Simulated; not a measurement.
Records of electronic-structure calculations.

## Relaxing Pnma (COD entry) KPO2F2, displaced supercell (48 atoms)

The cell holds 48 atoms: 8 K, 8 P, 16 O and 16 F. Its edges and angles: a = 7.930 Å, b = 12.329 Å, c = 7.614 Å, α = 90.0°, β = 90.0°, γ = 90.0°. It derives from KPO2F2 (Pnma, COD entry), repeated 1×2×1. Pnma (COD entry) KPO2F2 (cell 8.039, 6.205, 7.635, 90, 90, 90), 1 x 2 x 1 conventional cells; every coordinate displaced by a Gaussian of 0.03 A; then relaxed.

- method: Kohn-Sham DFT, r2SCAN, PAW (set soft_2), plane waves
- program: unnamed code
- settings of one run: cutoff 500 eV, 1×1×1 k-mesh, Fermi-Dirac occupations, smearing width 0.025 eV, threads 4, repeats 1×1×1
- cost: 3 runs, 3 min in all on 4 threads of Arm Neoverse V1, shared host (the runs of this entry)
- notes: One k-point samples the zone, so gaps and level spacings can miss the band edges.
- energy change in the relaxation: -37.31 meV/atom
- r.m.s. displacement: 0.071 Å
- largest displacement: 0.142 Å
- free energy per atom: -843.9199 eV/atom
- density: 2.5 g/cm³
- pressure: -0.002505 GPa
- r.m.s. force component: 0.00555 eV/Å
- spacing of highest filled and lowest empty level: 6.255 eV
- wall time of the 3 DFT runs: 3 min

Relaxation lowers the energy by 37.3 meV/atom and moves atoms by 0.071 Å r.m.s.; the r.m.s. force component goes from 1.3 to 0.0056 eV/Å, the pressure goes from 4.6 to -0.0025 GPa, and the gap from 6.13 to 6.25 eV. Displacements are taken in the final cell, so they leave out its strain. The cell shrank by 2.3 % in volume.

[Hosts, paths, dates, database ids (printed as entryN), source tags and the programs' standing remarks are cut or masked in the printed files.]
